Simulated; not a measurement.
# InAgTe2: optical spectrum from first principles, part 2 of 2

Wanted: where InAgTe2 starts to absorb, how strongly, and its refractive index.

DFT, PBE, plane-wave PAW, default files, scalar-relativistic, independent-particle optical response without local fields.

So far, electronic dielectric constant ε∞, mean over x, y and z (by symmetry where fewer were run): step 3 (spectrum) 11.1.

In doubt: the program warns that the response may not be converged on this k-mesh, which bears on dielectric and field responses.

## 4. Static response with local fields

Perturbation theory gives the static response with local fields and the functional's kernel, and it needs no empty bands.

This step: DFT, PBE, plane-wave PAW, default files, scalar-relativistic, static field response by perturbation theory with local fields.

The input, input.yaml:

```yaml
crystal:
  lattice:
    - [-3.2336, 3.2336, 6.31655]
    - [3.2336, -3.2336, 6.31655]
    - [3.2336, 3.2336, -6.31655]
  atoms:
    - { symbol: Te, position: [0.1368, 0.625, 0.0118] }
    - { symbol: Te, position: [0.875, 0.8632, 0.4882] }
    - { symbol: Te, position: [0.6132, 0.125, 0.9882] }
    - { symbol: Te, position: [0.375, 0.3868, 0.5118] }
    - { symbol: In, position: [0.25, 0.75, 0.5] }
    - { symbol: In, position: [0.5, 0.5, 0.0] }
    - { symbol: Ag, position: [0.75, 0.25, 0.5] }
    - { symbol: Ag, position: [0.0, 0.0, 0.0] }
kpoints:
  mp_grid: { grid: [5, 5, 5] }
scf:
  occupations: { method: fixed }
hamiltonian:
  xc: pbe
  pseudopotentials: { kind: paw }
dielectric: {}
```

Started as:

```
dft run input.yaml --threads 4 --pin off --max-ram 8192MiB --backend cpu --events-out ev --progress --plain --runs-dir out
```

Numbers of over 12 decimals in the logs are rounded to 6 here.

The program printed:

```text
[...]
Crystal: 8 atoms, lattice volume = 264.188 Å³
Basis set: ecut = 420 eV, 5149 PW (Γ), exchange–correlation on 120×120×120 points (8 copies of the dense FFT grid, shifted against one another)
Bands: 77, of which v1, the nominal top of the filled ones, is band 64 counted from 1 (63 counted from 0)
Symmetry: 8 space group operations
k-points: 63 of 125 (irreducible under 1 space group operation, time reversal used)
[...]
SCF iter   1: F=—  HF=-54298.601603 eV  |F-HF|=—  |Δ(HF+E_count)|=         —  Δρ=8.92e-4  dr2=3.70e-3  ethr=1.77e-3  ⟨swp⟩=5.0  Hψ=15418  notcnv=0  defer=689
[...]
SCF iter   9: F=-54298.602080 eV  HF=-54298.602080 eV  |F-HF|=4.37e-11  |Δ(HF+E_count)|=   1.76e-9  Δρ=1.44e-7  dr2=5.73e-11  ethr=1.00e-12  ⟨swp⟩=13.1  Hψ=22382  notcnv=0
SCF 1 converged in 9 iterations: F = -54298.602080 eV  dr2 = 5.73e-11
[...]
DFPT response loops at Γ: preconditioner auto → Resta (q_TF=auto, 2.418 Å⁻¹)  ε∞=12.0 (no band partly filled); β = 1.00, the filter's whole step (`scf.mixing.beta` (0.50) is not read by the response loops at its default; to damp them type it under 1.00, their step now; it binds the ground state too); Broyden in place of MSR1
── the response to a field inside a basis, on 8×8×8 k-points: an SCF that follows is theirs, and a resumed run solves both again ──
Bands: 65, of which v1, the nominal top of the filled ones, is band 64 counted from 1 (63 counted from 0)
k-points: 56 of 512 (time reversal used)
[...]
Eigensolver: Dense (56 Hₖ)
SCF iter   1: F=—  HF=-54298.354935 eV  |F-HF|=—  |Δ(HF+E_count)|=         —  Δρ=3.49e-4  dr2=1.33e-4  ethr=1.00e-1
[...]
SCF iter   6: F=-54298.354887 eV  HF=-54298.354887 eV  |F-HF|=1.52e-8  |Δ(HF+E_count)|=   2.54e-7  Δρ=1.84e-6  dr2=1.33e-8  ethr=1.47e-10
SCF 1 converged in 6 iterations: F = -54298.354887 eV  dr2 = 1.33e-8
[...]
WARN: field response: inside a basis, on 8×8×8 points, no mesh in reach settles it: take ε∞, Z* and everything formed from them with what they may err, as stated (eps_inf_uncertainty, zstar_uncertainty_e), and compare with field_mesh: kpoints on a denser kpoints.mp_grid
SCF converged after 9 iterations
Free energy (F): -54298.602080 eV
[...]
Internal energy: -54298.602080 eV  (E = F + TS)
E sigma→0 (E₀):  -54298.602080 eV
Fermi energy:    7.655631 eV
[...]
--- Band table (eV; the first three rows and the last of 63) ---
  k-point 0: bands = [... 60 lower, 5.8508, 7.5568, 7.5568, 7.6556, 8.0750, 9.8415, 9.9674, 11.2696, ... 9 higher]
  k-point 1: bands = [... 60 lower, 6.0910, 6.3187, 7.1394, 7.4501, 9.1562, 9.9750, 10.7221, 10.9482, ... 9 higher]
  k-point 2: bands = [... 60 lower, 6.4507, 6.5469, 7.0077, 7.2156, 9.2029, 9.2718, 10.6037, 10.6157, ... 9 higher]
  k-point 62: bands = [... 60 lower, 6.2145, 6.5587, 6.8459, 7.1265, 9.4546, 9.8793, 10.7053, 10.9140, ... 9 higher]
--- Dielectric response (ions clamped): 3 representative field directions + reference, inside a basis on a mesh of 512 k-points (Σ response iterations 15) ---
  ε∞ (high-frequency dielectric tensor):
       10.431227     0.000000     0.000000
        0.000000    10.431227     0.000000
        0.000000     0.000000    10.254457
  Born effective charges Z* (e; rows j = field, columns β = displacement):
    site 0:
        -2.13775    0.00000    0.63550
         0.00000   -1.73694   -0.00000
         0.52912   -0.00000   -2.00262
    site 1:
        -1.73694   -0.00000    0.00000
         0.00000   -2.13775   -0.63550
        -0.00000   -0.52912   -2.00262
    site 2:
        -2.13775   -0.00000   -0.63550
         0.00000   -1.73694   -0.00000
        -0.52912   -0.00000   -2.00262
    site 3:
        -1.73694    0.00000    0.00000
         0.00000   -2.13775    0.63550
        -0.00000    0.52912   -2.00262
    site 4:
         2.56846    0.31020    0.00000
        -0.31020    2.56846   -0.00000
         0.00000   -0.00000    2.85045
    site 5:
         2.56846   -0.31020    0.00000
         0.31020    2.56846   -0.00000
         0.00000   -0.00000    2.85045
    site 6:
         1.30623    0.07951    0.00000
        -0.07951    1.30623   -0.00000
         0.00000    0.00000    1.15478
    site 7:
         1.30623   -0.07951    0.00000
         0.07951    1.30623    0.00000
        -0.00000    0.00000    1.15478
  Z* charge neutrality: 4.008e-2 e pre-enforcement
  solved inside a basis spanned on kpoints, on 8×8×8 k-points, which do not settle them: ε∞ is read to err by 4.8e0, Z* by 1.5e0 e (field_mesh: kpoints solves on kpoints); Z* is corrected for what the basis lacks
```

Elapsed: 5.5 min, on 4 threads of Arm Neoverse V2, shared host; peak memory 5 GiB.

Read-outs, printed or worked out from the files:

* electronic dielectric constant ε∞, mean over x, y and z (by symmetry where fewer were run): 10.37

ε∞ with local fields:

```
10.43  0.00  0.00
 0.00 10.43  0.00
 0.00  0.00 10.25
```

Diagonal elements. Born, by row:

```tsv
atom	Z*xx (e)	Z*yy (e)	Z*zz (e)
Te1	-2.138	-1.737	-2.003
Te2	-1.737	-2.138	-2.003
Te3	-2.138	-1.737	-2.003
Te4	-1.737	-2.138	-2.003
In5	2.568	2.568	2.85
In6	2.568	2.568	2.85
Ag7	1.306	1.306	1.155
Ag8	1.306	1.306	1.155
```

Mean Born charges are Te -1.96, In +2.66 and Ag +1.26, against formal valences of -2, +3 and +1. That of Ag exceeds its valence by 26 %, the mark of charge moving along hybridised bonds as the atoms shift.

## 5. Summary of results

```yaml
gap_on_the_path: 0.419 eV
least_direct_gap_on_the_path: 0.419 eV
electronic_dielectric_constant_eps_infinity_mean_over_x_y_and_z_by_symmetry_where_fewer_were_run_independent_particles: 11.1
absorption_onset_first_axis_alpha_over_1e4_cm_minus1_or_the_direct_gap_if_that_lies_higher: 0.624 eV
main_peak_of_im_epsilon_first_axis: 4.20 eV
photocurrent_from_vertical_transitions_in_a_film_500_nm_thick_on_a_perfect_mirror_two_passes_am1p5g_no_front_reflection_all_carriers_collected: 61.6 mA/cm²
electronic_dielectric_constant_eps_infinity_mean_over_x_y_and_z_by_symmetry_where_fewer_were_run_static_response_with_local_fields: 10.4
```

At this level (PBE, independent particles) InAgTe2 has a mean ε∞ = 11.1 (10.4 with local fields) and n = 3.47 at 1550 nm (E ∥ x); absorption sets in near 0.6 eV, and Im ε peaks at 4.2 eV (E ∥ x). The gap on the path is direct, 0.42 eV. The absorption coefficient passes 10⁴ cm⁻¹ at 0.62 eV, in the infrared, so it absorbs across the visible. Distinct maxima of Im ε, read by a parabola through the highest points, lie at 2.07 eV (10), 2.87 eV (7.2), 3.49 eV (8.9) and 4.20 eV (15) for E ∥ x or y. The static values by axis are 11.06 (xy), 11.32 (z). The f-sum over the summed bands holds 58.4 of the cell's 128 electrons outside the frozen cores, 76 of which lie in bands more than 12 eV below the Fermi level, whose transitions come at higher energies. Up to 14 eV the strength has a mean oscillator energy of 4.3 eV, close to the main peak. A polished face would reflect 34 % of daylight and look faintly red (CIE x = 0.333, y = 0.335 under D65). With local fields and the functional's kernel the static response is 10.4 against 11.1 for independent particles (-7 %). In the base spectrum excitons and phonon-assisted transitions are missing, and so are local fields; PBE gaps are as a rule too small, which pulls the onset down and ε∞ up. In the base run ε includes the program's bounded estimate of what the bands above those summed add. Spin-orbit coupling is left out although heavy atoms are present.

[Logs are printed without paths, hosts, clocks, repeated set-up lines and the standing remarks that a program may print on its own settings, such as how far it seeks lower states.]

[Hosts, paths, dates, database ids (printed as entryN), source tags and the programs' standing remarks are cut or masked in the printed files.]
